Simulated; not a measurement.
**AlN (P6_3mc): Al_i (6-fold void), q = 0**

Wanted: the geometry of Al_i (6-fold void) at charge 0 in AlN (P6_3mc), and the states that it brings. We take a cell of 72 host atoms with 1 Al put in.

Method: plane-wave PAW DFT, r2SCAN; relaxation and single points of a defect supercell.

## Step 1: Starting point

The cell holds 73 atoms: 37 Al and 36 N. Its edges and angles: a = 9.320 Å, b = 9.320 Å, c = 9.956 Å, α = 90.0°, β = 90.0°, γ = 120.0°. It derives from AlN (space group P6_3mc). Nearest the centre at fractional (0.768, 0.717, 0.095): Al73 at 0.00 Å, N71 at 1.82 Å, Al65 at 1.82 Å, Al62 at 1.82 Å, N60 at 1.82 Å, Al70 at 1.82 Å, N68 at 1.82 Å, N39 at 2.78 Å.

Structure file:

```xyz
73
Lattice="9.3196 0.0000 0.0000 -4.6598 8.0710 0.0000 0.0000 0.0000 9.9565" Properties=species:S:1:pos:R:3 pbc="T T T"
Al    1.5533    0.8968    2.4852
Al    0.0000    1.7936    4.9743
N     1.5533    0.8968    4.3848
N     0.0000    1.7936    1.8957
Al    1.5533    0.8968    7.4634
Al    0.0000    1.7936    9.9525
N     1.5533    0.8968    9.3631
N     0.0000    1.7936    6.8739
Al    0.0000    3.5871    2.4852
Al   -1.5533    4.4839    4.9743
N     0.0000    3.5871    4.3848
N    -1.5533    4.4839    1.8957
Al    0.0000    3.5871    7.4634
Al   -1.5533    4.4839    9.9525
N     0.0000    3.5871    9.3631
N    -1.5533    4.4839    6.8739
Al   -1.5533    6.2774    2.4852
Al   -3.1065    7.1742    4.9743
N    -1.5533    6.2774    4.3848
N    -3.1065    7.1742    1.8957
Al   -1.5533    6.2774    7.4634
Al   -3.1065    7.1742    9.9525
N    -1.5533    6.2774    9.3631
N    -3.1065    7.1742    6.8739
Al    4.6598    0.8968    2.4852
Al    3.1065    1.7936    4.9743
N     4.6598    0.8968    4.3848
N     3.1065    1.7936    1.8957
Al    4.6598    0.8968    7.4634
Al    3.1065    1.7936    9.9525
N     4.6598    0.8968    9.3631
N     3.1065    1.7936    6.8739
Al    3.1065    3.5871    2.4852
Al    1.5533    4.4839    4.9743
N     3.1065    3.5871    4.3848
N     1.5533    4.4839    1.8957
Al    3.1065    3.5871    7.4634
Al    1.5533    4.4839    9.9525
N     3.1065    3.5871    9.3631
N     1.5533    4.4839    6.8739
Al    1.5533    6.2774    2.4852
Al    0.0000    7.1742    4.9743
N     1.5533    6.2774    4.3848
N     0.0000    7.1742    1.8957
Al    1.5533    6.2774    7.4634
Al    0.0000    7.1742    9.9525
N     1.5533    6.2774    9.3631
N     0.0000    7.1742    6.8739
Al    7.7663    0.8968    2.4852
Al    6.2130    1.7936    4.9743
N     7.7663    0.8968    4.3848
N     6.2130    1.7936    1.8957
Al    7.7663    0.8968    7.4634
Al    6.2130    1.7936    9.9525
N     7.7663    0.8968    9.3631
N     6.2130    1.7936    6.8739
Al    6.2130    3.5871    2.4852
Al    4.6598    4.4839    4.9743
N     6.2130    3.5871    4.3848
N     4.6598    4.4839    1.8957
Al    6.2130    3.5871    7.4634
Al    4.6598    4.4839    9.9525
N     6.2130    3.5871    9.3631
N     4.6598    4.4839    6.8739
Al    4.6598    6.2774    2.4852
Al    3.1065    7.1742    4.9743
N     4.6598    6.2774    4.3848
N     3.1065    7.1742    1.8957
Al    4.6598    6.2774    7.4634
Al    3.1065    7.1742    9.9525
N     4.6598    6.2774    9.3631
N     3.1065    7.1742    6.8739
Al    3.8169    5.7908    0.9459
```

Screening for the image-charge correction: ε∞ = (4.49, 4.49, 4.72), ε0 = (8.15, 8.15, 9.65), computed on the host (DFPT, PBEsol, on the r2SCAN cell), and a cell off the functional's own equilibrium shifts the ionic part.

The cell's shortest repeat is 9.3 Å.

Spin is on, and the cell's moment is fixed at 1 μB.

## Step 2: Geometry, r2SCAN

Random displacements of about 0.05 Å break the site symmetry at the start, so that the relaxation can reach a distorted minimum if there is one. Forces are taken at one point at (¼, ¼, ¼). The electron count is odd, so at least one spin is unpaired; this run locks the moment at 1 μB.

The input, q0_M1.relax/input.yaml:

```yaml
crystal:
  lattice:
    - [3.10652185, 3.0e-08, 0.0]
    - [-1.55326095, 2.69032682, 0.0]
    - [0.0, 0.0, 4.97823886]
  atoms:
    - { symbol: Al, position: [0.66666667, 0.33333333, 0.49920333] }
    - { symbol: Al, position: [0.33333333, 0.66666667, 0.99920333] }
    - { symbol: "N", position: [0.66666667, 0.33333333, 0.88079667] }
    - { symbol: "N", position: [0.33333333, 0.66666667, 0.38079667] }
  supercell: [3, 3, 2]
  defects:
    - { interstitial: { symbol: Al, position: [0.768304, 0.717485, 0.095] } }
basis:
  ecutwfc: 500
  xc_grid: 2
hamiltonian:
  xc: r2scan
  pseudopotentials: { kind: paw, paw: { folder: soft_1 } }
kpoints:
  mp_grid: { grid: [1, 1, 1], shift: [0.25, 0.25, 0.25] }
magnetization:
  spin_polarized: true
  initial_magnetization: 1
  spin_locking: { lock_magnetization: hard }
scf:
  occupations: { method: fixed }
  max_iter: 80
output:
  forces: true
  charged_corrections: { epsilon: [4.49, 4.49, 4.72], static_epsilon: [8.15, 8.15, 9.65] }
relax:
  f_tol: 0.02
  max_steps: 80
  random_displacement: { amplitude: 0.05, seed: 9108 }
checkpoint:
  write: "../q0_M1.relax.run"
  compress: false
  write_wavefunctions: true
  write_every: 100000
```

On the command line:

```
$ dft run input.yaml --threads 4 --pin off --max-ram 7536MiB --backend cpu --events-out ev --progress --plain --runs-dir out
```

Numbers of over 12 decimals in the logs are rounded to 6 here.

What it wrote:

```text
[... repeated set-up lines and file paths are left out, and long positions are rounded to six places ...]
Warning: This run holds its total moment fixed (magnetization.spin_locking.lock_magnetization: hard) and mixes its density by anderson or broyden (scf.mixing.algorithm, typed or taken by auto). [...]
Engine: dft, aarch64-unknown-linux-gnu
Pseudopotentials: kind: paw
Pseudopotential: Al, paw, valence charge 3, recommended cutoff 500 eV (meta_gga), soft_1/Al.paw
Pseudopotential: N, paw, valence charge 5, recommended cutoff 500 eV (meta_gga), soft_1/N.paw
Functional definition: r2SCAN
  parameter k0 = 0.174
  parameter k1 = 0.065
  parameter a1 = 4.9479
  exchange = r2scan_x(k0 = k0, k1 = k1, a1 = a1)
  correlation = r2scan_c
Crystal: 73 atoms, lattice volume = 748.907 Å³
Basis set: ecut = 500 eV, 18913 PW (Γ), exchange–correlation on 144×144×150 points (8 copies of the dense FFT grid, shifted against one another)
Bands: 219, of which v1, the nominal top of the filled ones, is band 146 counted from 1 (145 counted from 0)
Symmetry: 1 space group operations
k-points: 1
Non-local potential: Al, projectors of the file, l = 0: 2, l = 1: 2, l = 2: 1
Non-local potential: N, projectors of the file, l = 0: 2, l = 1: 2, l = 2: 1
PAW form: soft (Blöchl's): semilocal exchange-correlation on the pseudo side does not see the compensation charge
PAW frozen core: Al, regenerated for the run's functional (the file was generated under x = pbe(κ = 0.804, μ = 0.219515), c = pbe(β = 0.066725))
PAW frozen core: N, regenerated for the run's functional (the file was generated under x = pbe(κ = 0.804, μ = 0.219515), c = pbe(β = 0.066725))
PAW one-centre angular grid: Al, 302 points (default); XC on 160 Gauss nodes
PAW one-centre angular grid: N, 302 points (default); XC on 160 Gauss nodes
Initial density: superposition of atomic densities (chi_scale 0.1, normalization cell, long waves kept (reshape's long-wave potential 0.16 eV rms))
Starting moments: Σ|m| = 1 μB on 73 of 73 sites
Initial wavefunctions: pseudopotential atomic-orbital guess
Functional: x = r2scan, c = r2scan; τ floored in thin density (d = 2e-4 eV/Å³)
SCF iter   1: F=—  HF=-33982.758696 eV  |F-HF|=—  |Δ(HF+E_count)|=         —  Δρ=6.76e-2 (↑6.76e-2 ↓6.73e-2)  dr2=1.71e2  dr2_τ=4.92e0  dr2_m=1.90e-1  M=1.000 μB ∫|m|=1.010 μB  β_m=1.20  ethr=3.10e-3  ⟨swp⟩=5.0  Hψ=1516  notcnv=0  defer=142
preconditioner: auto → Resta (q_TF=auto, 2.331 Å⁻¹)  ε∞=3.3  [insulator: Δε(μ)=1.227 eV  Ē_g=15.245 eV  n_scr=156 (ndim 8)  ℏωp=23.1 eV  f_vac=0.000  ε∞_Penn≈3.3]
spin=Collinear: Resta preconditioning applied to the charge; magnetization (m = ρ↑ − ρ↓) channel mixes plain (no charge-response kernel on spin).
SCF iter   2: F=—  HF=-33949.436076 eV  |F-HF|=—  |Δ(HF+E_count)|=    3.33e1  Δρ=3.52e-2 (↑3.52e-2 ↓3.52e-2)  dr2=4.84e1  dr2_τ=3.78e-1  dr2_m=5.94e-3  M=1.000 μB ∫|m|=1.116 μB  β_m=1.20  ethr=3.10e-3  ⟨swp⟩=3.0  Hψ=761  notcnv=0  defer=142  κ⁻¹=1.0e0(r=1)
SCF iter   3: F=—  HF=-33943.073962 eV  |F-HF|=—  |Δ(HF+E_count)|=    6.36e0  Δρ=1.76e-2 (↑1.76e-2 ↓1.76e-2)  dr2=6.26e0  dr2_τ=3.13e0  dr2_m=7.17e-3  M=1.000 μB ∫|m|=1.256 μB  β_m=1.20  ethr=3.10e-3  ⟨swp⟩=3.0  Hψ=693  notcnv=0  defer=137  κ⁻¹=7.6e-2(r=2)
SCF iter   4: F=—  HF=-33944.452812 eV  |F-HF|=—  |Δ(HF+E_count)|=    1.38e0  Δρ=1.25e-2 (↑1.22e-2 ↓1.25e-2)  dr2=2.38e0  dr2_τ=3.31e-2  dr2_m=2.47e-3  M=1.000 μB ∫|m|=1.163 μB  β_m=1.20  ethr=2.15e-3  ⟨swp⟩=2.5  Hψ=499  notcnv=0  defer=139  κ⁻¹=2.7e-2(r=3)
SCF iter   5: F=—  HF=-33944.609749 eV  |F-HF|=—  |Δ(HF+E_count)|=   1.57e-1  Δρ=6.24e-3 (↑6.24e-3 ↓6.22e-3)  dr2=6.28e-1  dr2_τ=8.87e-3  dr2_m=1.33e-4  M=1.000 μB ∫|m|=1.126 μB  β_m=1.20  ethr=8.18e-4  ⟨swp⟩=2.0  Hψ=385  notcnv=0  defer=143  κ⁻¹=4.3e-3(r=4)
SCF iter   6: F=—  HF=-33944.656220 eV  |F-HF|=—  |Δ(HF+E_count)|=   4.65e-2  Δρ=1.19e-3 (↑1.01e-3 ↓1.19e-3)  dr2=3.40e-2  dr2_τ=3.81e-4  dr2_m=6.76e-4  M=1.000 μB ∫|m|=1.130 μB  β_m=1.20  ethr=2.16e-4  ⟨swp⟩=2.0  Hψ=386  notcnv=0  defer=143  κ⁻¹=3.0e-4(r=5)
SCF iter   7: F=—  HF=-33944.667358 eV  |F-HF|=—  |Δ(HF+E_count)|=   1.11e-2  Δρ=5.63e-4 (↑5.63e-4 ↓5.40e-4)  dr2=5.49e-3  dr2_τ=8.07e-5  dr2_m=3.77e-5  M=1.000 μB ∫|m|=1.126 μB  β_m=1.20  ethr=1.17e-5  ⟨swp⟩=3.0  Hψ=604  notcnv=0  defer=143  κ⁻¹=1.5e-5(r=6)
SCF iter   8: F=—  HF=-33944.667490 eV  |F-HF|=—  |Δ(HF+E_count)|=   1.32e-4  Δρ=3.17e-4 (↑2.98e-4 ↓3.17e-4)  dr2=1.55e-3  dr2_τ=3.02e-5  dr2_m=1.50e-5  M=1.000 μB ∫|m|=1.127 μB  β_m=1.20  ethr=1.89e-6  ⟨swp⟩=2.0  Hψ=741  notcnv=0  defer=143  κ⁻¹=7.6e-6(r=7)
SCF iter   9: F=—  HF=-33944.667847 eV  |F-HF|=—  |Δ(HF+E_count)|=   3.57e-4  Δρ=1.18e-4 (↑1.18e-4 ↓1.17e-4)  dr2=2.64e-4  dr2_τ=3.68e-6  dr2_m=3.79e-6  M=1.000 μB ∫|m|=1.126 μB  β_m=1.20  ethr=5.32e-7  ⟨swp⟩=2.5  Hψ=527  notcnv=0  defer=143  κ⁻¹=2.0e-6(r=8)
SCF iter  10: F=—  HF=-33944.667936 eV  |F-HF|=—  |Δ(HF+E_count)|=   8.91e-5  Δρ=4.11e-5 (↑3.91e-5 ↓4.11e-5)  dr2=4.53e-5  dr2_τ=4.49e-7  dr2_m=4.65e-7  M=1.000 μB ∫|m|=1.126 μB  β_m=1.20  ethr=9.06e-8  ⟨swp⟩=2.5  Hψ=595  notcnv=0  defer=143  κ⁻¹=9.5e-7(r=8)
SCF iter  11: F=—  HF=-33944.667943 eV  |F-HF|=—  |Δ(HF+E_count)|=   7.22e-6  Δρ=1.96e-5 (↑1.89e-5 ↓1.96e-5)  dr2=9.80e-6  dr2_τ=1.10e-7  dr2_m=1.39e-7  M=1.000 μB ∫|m|=1.126 μB  β_m=1.20  ethr=3.44e-9  ⟨swp⟩=4.0  Hψ=1031  notcnv=0  κ⁻¹=2.6e-6(r=8)
SCF iter  12: F=-33944.667942 eV  HF=-33944.667943 eV  |F-HF|=5.04e-7  |Δ(HF+E_count)|=   6.28e-7  Δρ=9.31e-6 (↑9.15e-6 ↓9.31e-6)  dr2=1.26e-6  dr2_τ=3.51e-8  dr2_m=4.88e-8  M=1.000 μB ∫|m|=1.126 μB  ethr=3.37e-9  ⟨swp⟩=4.0  Hψ=1031  notcnv=0
SCF 1 converged in 12 iterations: F = -33944.667942 eV  dr2 = 1.26e-6
  greatest PAW one-centre occupation: 0.825 electrons in one spin orbital (limit 2), on the N atom at site 67 (counted from 0), in its partial waves of l = 0
relax step   1: F+E_penalty+E_count = -33944.66794227 eV  Δ(F+E_penalty+E_count) = +0.000e0 eV  max|allowed force component| = 1.232e1 eV/Å  Δτ_max = 0.0000 Å  (12 SCF iters, dr2 threshold 1.00e-5 eV, accepted)
[... the SCF cycles and remarks between the steps are left out from here to the last step ...]
relax step   2: F+E_penalty+E_count = -33951.72527235 eV  Δ(F+E_penalty+E_count) = -7.057e0 eV  max|allowed force component| = 4.450e0 eV/Å  Δτ_max = 0.1917 Å  (9 SCF iters, dr2 threshold 1.00e-4 eV, accepted)
relax step   3: F+E_penalty+E_count = -33954.28233677 eV  Δ(F+E_penalty+E_count) = -2.557e0 eV  max|allowed force component| = 1.586e0 eV/Å  Δτ_max = 0.2000 Å  (23 SCF iters, dr2 threshold 1.00e-4 eV, accepted)
[...]
relax step  13: F+E_penalty+E_count = -33956.51246003 eV  Δ(F+E_penalty+E_count) = -5.421e-3 eV  max|allowed force component| = 1.080e-1 eV/Å  Δτ_max = 0.0443 Å  (8 SCF iters, dr2 threshold 3.66e-6 eV, accepted)
relax step  14: F+E_penalty+E_count = -33956.51291460 eV  Δ(F+E_penalty+E_count) = -4.546e-4 eV  max|allowed force component| = 9.505e-2 eV/Å  Δτ_max = 0.0342 Å  (8 SCF iters, dr2 threshold 1.37e-6 eV, accepted)
relax step  15: F+E_penalty+E_count = -33956.51717114 eV  Δ(F+E_penalty+E_count) = -4.257e-3 eV  max|allowed force component| = 2.633e-2 eV/Å  Δτ_max = 0.0172 Å  (7 SCF iters, dr2 threshold 3.38e-6 eV, accepted)
SCF iter   1: F=—  HF=-33956.517959 eV  |F-HF|=—  |Δ(HF+E_count)|=         —  Δρ=9.09e-5 (↑8.95e-5 ↓9.09e-5)  dr2=3.79e-4  dr2_τ=1.98e-4  dr2_m=7.24e-7  M=1.000 μB ∫|m|=1.200 μB  β_m=1.20  ethr=5.92e-7  ⟨swp⟩=4.0  Hψ=851  notcnv=0  defer=143
SCF iter   2: F=—  HF=-33956.517930 eV  |F-HF|=—  |Δ(HF+E_count)|=   2.93e-5  Δρ=6.20e-5 (↑6.19e-5 ↓6.20e-5)  dr2=1.65e-4  dr2_τ=4.01e-7  dr2_m=4.58e-8  M=1.000 μB ∫|m|=1.200 μB  β_m=1.20  ethr=1.30e-7  ⟨swp⟩=2.0  Hψ=457  notcnv=0  defer=133  κ⁻¹=1.0e0(r=1)
SCF iter   3: F=—  HF=-33956.517901 eV  |F-HF|=—  |Δ(HF+E_count)|=   2.95e-5  Δρ=2.84e-5 (↑2.84e-5 ↓2.83e-5)  dr2=2.77e-5  dr2_τ=1.12e-7  dr2_m=1.12e-8  M=1.000 μB ∫|m|=1.200 μB  β_m=1.20  ethr=5.69e-8  ⟨swp⟩=3.0  Hψ=528  notcnv=0  defer=133  κ⁻¹=1.9e-1(r=2)
SCF iter   4: F=—  HF=-33956.517378 eV  |F-HF|=—  |Δ(HF+E_count)|=   5.23e-4  Δρ=1.22e-5 (↑1.19e-5 ↓1.22e-5)  dr2=3.81e-6  dr2_τ=3.04e-8  dr2_m=4.99e-9  M=1.000 μB ∫|m|=1.200 μB  β_m=1.20  ethr=9.51e-9  ⟨swp⟩=2.0  Hψ=524  notcnv=0  defer=133  κ⁻¹=5.3e-3(r=3)
SCF iter   5: F=—  HF=-33956.517378 eV  |F-HF|=—  |Δ(HF+E_count)|=   1.35e-7  Δρ=4.99e-6 (↑4.93e-6 ↓4.99e-6)  dr2=6.82e-7  dr2_τ=4.29e-9  dr2_m=1.45e-9  M=1.000 μB ∫|m|=1.200 μB  β_m=1.20  ethr=1.31e-9  ⟨swp⟩=2.0  Hψ=528  notcnv=0  defer=133  κ⁻¹=3.2e-4(r=4)
SCF iter   6: F=—  HF=-33956.517378 eV  |F-HF|=—  |Δ(HF+E_count)|=   7.45e-8  Δρ=1.72e-6 (↑1.72e-6 ↓1.70e-6)  dr2=6.62e-8  dr2_τ=5.90e-10  dr2_m=2.00e-9  M=1.000 μB ∫|m|=1.200 μB  β_m=1.20  ethr=3.44e-11  ⟨swp⟩=2.0  Hψ=1261  notcnv=0  κ⁻¹=1.2e-4(r=5)
SCF iter   7: F=-33956.517378 eV  HF=-33956.517378 eV  |F-HF|=2.74e-9  |Δ(HF+E_count)|=   2.45e-8  Δρ=6.89e-7 (↑6.76e-7 ↓6.89e-7)  dr2=1.19e-8  dr2_τ=8.72e-11  dr2_m=1.24e-10  M=1.000 μB ∫|m|=1.200 μB  ethr=2.27e-11  ⟨swp⟩=3.0  Hψ=956  notcnv=0
SCF 16 converged in 7 iterations: F = -33956.517378 eV  dr2 = 1.19e-8
relax step  16: F+E_penalty+E_count = -33956.51737809 eV  Δ(F+E_penalty+E_count) = -2.069e-4 eV  max|allowed force component| = 1.250e-2 eV/Å  Δτ_max = 0.0025 Å  (7 SCF iters, accepted)
NSCF: frozen V_eff on 1 k-points
the band table was solved once a step of the walk had ended and its energy, with any forces and stress, was formed, with the checks that follow a solve (2403 applications of the Hamiltonian). They found nothing against the state; [...]
iter 1 solved again at ethr=4.09e-12 eV; its pass at ethr=3.10e-3 eV (dr2=1.19e-8 eV) is discarded
SCF iter   1: F=—  HF=-33956.517378 eV  |F-HF|=—  |Δ(HF+E_count)|=         —  Δρ=6.89e-7 (↑6.76e-7 ↓6.89e-7)  dr2=1.19e-8  dr2_τ=8.72e-11  dr2_m=1.23e-10  M=1.000 μB ∫|m|=1.200 μB  β_m=1.20  ethr=4.09e-12  ⟨swp⟩=1.0  Hψ=1216  notcnv=0
SCF iter   2: F=-33956.517378 eV  HF=-33956.517378 eV  |F-HF|=2.05e-9  |Δ(HF+E_count)|=   2.70e-9  Δρ=5.00e-7 (↑5.00e-7 ↓5.00e-7)  dr2=6.35e-9  dr2_τ=4.55e-11  dr2_m=1.38e-11  M=1.000 μB ∫|m|=1.200 μB  ethr=4.08e-12  ⟨swp⟩=3.0  Hψ=740  notcnv=0
SCF 17 converged in 2 iterations: F = -33956.517378 eV  dr2 = 6.35e-9
NSCF: frozen V_eff on 1 k-points
the band table was solved once a step of the walk had ended and its energy, with any forces and stress, was formed, with the checks that follow a solve (1555 applications of the Hamiltonian). They found nothing against the state; [...]
SCF converged after 2 iterations
Stability not checked: this state was not tested for a lower state beside it, because the mixer in use, unlike msr1, does not test its closes by its own steps (another_mixer; see scf.mixing.algorithm and scf.lower_state_search)
Magnetization: 1.0000 μB (146.0000 up, 145.0000 down)
Absolute magnetization: 1.2079 μB (∫|ρ↑−ρ↓|, with the PAW one-centre terms)
Spin contamination: 0.0184 ħ² per cell (⟨S²⟩ above its minimum at these occupations)
Per-site moments (μB) at R_I (Å): [(0.000146126, 0.775353), (0.000307122, 0.764506), (0.000582501, 0.777996), [... 70 left out ...]
Free energy (F): -33956.517378 eV
Harris-Foulkes:  -33956.517378 eV  (|F-HF|=2.05e-9)
Internal energy: -33956.517378 eV  (E = F + TS)
E sigma→0 (E₀):  -33956.517378 eV
Fermi energy:    11.239656 (↑ 11.239656, ↓ 10.086055) eV
--- Per-component energies (eV) ---
  E_band       = 475.133652
  E_kinetic    = 5734.866398
  E_local      = -7622.581372  (includes V_loc(G=0)·N_el)
  E_nonlocal   = 1586.746910
  E_hartree    = 2865.336127
  E_xc         = -3512.174527
  E_vxc        = -4290.205992  (∫ρ·V_xc dr)
  E_paw        = -22257.781270  (= ΣΔE_a)
  E_vpaw       = -892.880545  (= ΣTr[D̂ρ^β])
  E_aug_tail   = 0.000310  (compensation charges beyond the density's cutoff)
  E_vtau       = 228.515964  (kinetic-family band-sum trace: ∫τ·v_τ [+ j·A + Jᵃ·Aᵃ] dr)
  E_ewald      = -10747.641622
  E_core_change = -3.288332  (= ΣΔE_core)
  E_smearing   = -0.000000  (= −TS)
  E_closure    = -0.000000  (closes the sum)
  Σ components = -33956.517378   (vs F -33956.517378, Δ=0.00e0)
--- Forces (eV/Å), atoms counted from 1 ---
  atom   1  Al    -0.00068292    -0.00190410     0.00257552
  atom   2  Al     0.00354462    -0.00156657     0.00313664
  [... 30 atoms left out ...]
  atom  33  Al    -0.00038145     0.00010489     0.00367845
  [... 5 atoms left out ...]
  atom  39  N     -0.00094830     0.00217139     0.01206481
  [... 7 atoms left out ...]
  atom  47  N      0.00419203     0.00018590     0.00987036
  [... 12 atoms left out ...]
  atom  60  N     -0.00239686     0.00384734    -0.00240213
  [... 1 atom left out ...]
  atom  62  Al     0.00013166    -0.00925292    -0.00044409
  [... 2 atoms left out ...]
  atom  65  Al     0.00476707     0.00387091    -0.00486596
  [... 2 atoms left out ...]
  atom  68  N      0.00301739    -0.00082502    -0.00181644
  [... 1 atom left out ...]
  atom  70  Al    -0.00065826     0.00136352    -0.00161982
  atom  71  N     -0.00616641     0.00043556     0.01287796
  [... 1 atom left out ...]
  atom  73  Al     0.00396396     0.00041805     0.00414218
  max |Σ_I F_I| component: 2.73e-2 eV/Å
--- Band table (eV) ---
  k-point 0 ↑: bands = ["-8.8955", "-8.5276", "-8.3716", "-8.1955", [... 211 left out ...] "18.1761", "18.3379", "18.4245", "18.5074"]
  k-point 0 ↓: bands = ["-8.8662", "-8.5110", "-8.3608", "-8.1838", [... 211 left out ...] "18.1969", "18.3686", "18.4620", "18.5314"]
--- Relaxed structure (16 steps of the walk, 16 accepted, 0 SCFs on fresh bases) ---
  F+E_penalty+E_count = -33956.51737809 eV   max|allowed force component| = 1.250e-2 eV/Å
  atoms:
    - { symbol: Al, position: [0.223366, 0.111706, 0.247625] }
    - { symbol: Al, position: [0.112933, 0.222439, 0.499475] }
    [... 30 atoms left out ...]
    - { symbol: Al, position: [0.552195, 0.436432, 0.255928] }
    [... 5 atoms left out ...]
    - { symbol: N, position: [0.549974, 0.431886, 0.931451] }
    [... 7 atoms left out ...]
    - { symbol: N, position: [0.541954, 0.776907, 0.914207] }
    [... 12 atoms left out ...]
    - { symbol: N, position: [0.780539, 0.567814, 0.195205] }
    [... 1 atom left out ...]
    - { symbol: Al, position: [0.775114, 0.560014, 0.983928] }
    [... 2 atoms left out ...]
    - { symbol: Al, position: [0.915874, 0.781842, 0.282909] }
    [... 2 atoms left out ...]
    - { symbol: N, position: [0.768007, 0.868945, 0.276373] }
    [... 1 atom left out ...]
    - { symbol: Al, position: [0.778783, 0.885389, 0.947775] }
    - { symbol: N, position: [0.903539, 0.774767, 0.912528] }
    [... 1 atom left out ...]
    - { symbol: Al, position: [0.695379, 0.720761, 0.134920] }
```

It took 16 min on 4 threads of Arm Neoverse N1, shared host; peak memory 2.7 GiB; 64 min of CPU time.

Relaxation path:

| step | energy less that of the first step (eV) | largest force component (eV/Å) |
| --- | --- | --- |
| 1 | 0.0000 | 12.3232 |
| 2 | -7.0573 | 4.4500 |
| 3 | -9.6144 | 1.5864 |
| 4 | -10.5610 | 1.3007 |
| 5 | -11.1329 | 0.9976 |
| 6 | -11.2458 | 1.0627 |
| 7 | -11.5384 | 0.5573 |
| 8 | -11.6340 | 0.1985 |
| 9 | -11.6780 | 0.1835 |
| 10 | -11.7418 | 0.2854 |
| 11 | -11.7970 | 0.5147 |
| 12 | -11.8391 | 0.1765 |
| 13 | -11.8445 | 0.1080 |
| 14 | -11.8450 | 0.0950 |
| 15 | -11.8492 | 0.0263 |
| 16 | -11.8494 | 0.0125 |

The atoms that moved most (Å, from the sites as typed, ahead of the random displacement, the mean shift of all atoms taken out):

| atom | dx | dy | dz | length |
| --- | --- | --- | --- | --- |
| N68 | 0.003 | -0.151 | 0.853 | 0.866 |
| Al73 | -0.694 | 0.036 | 0.395 | 0.799 |
| Al70 | 0.027 | -0.018 | -0.519 | 0.520 |
| Al65 | 0.233 | 0.043 | 0.329 | 0.405 |
| Al41 | -0.217 | 0.028 | 0.335 | 0.400 |
| N71 | 0.151 | -0.014 | -0.280 | 0.319 |
| N47 | -0.122 | 0.003 | -0.264 | 0.290 |
| N43 | -0.123 | -0.040 | 0.251 | 0.282 |

The largest force component ends at 0.0125 eV/Å, within the tolerance of 0.02 eV/Å. The energy fell by 11.85 eV, counted from the randomly displaced start.

Neighbours of Al73 at the end:

| atom | distance (Å) |
| --- | --- |
| N68 | 1.848 |
| N60 | 2.038 |
| N36 | 2.052 |
| Al70 | 2.289 |
| Al65 | 2.355 |
| Al41 | 2.368 |
| Al38 | 2.483 |
| Al62 | 2.484 |

(Continued in part 2 of 2.)

[Logs are printed without paths, hosts, clocks, repeated set-up lines and the standing remarks that a program may print on its own settings, such as how far it seeks lower states.]

[Hosts, paths, dates, database ids (printed as entryN), source tags and the programs' standing remarks are cut or masked in the printed files.]

[A defect's name tells the site on which it was built; relaxed atoms can leave that site.]

[For some hosts the program warned that the k-mesh of the response run may be too coarse for force constants and the static dielectric constant; such warnings are not shown here.]
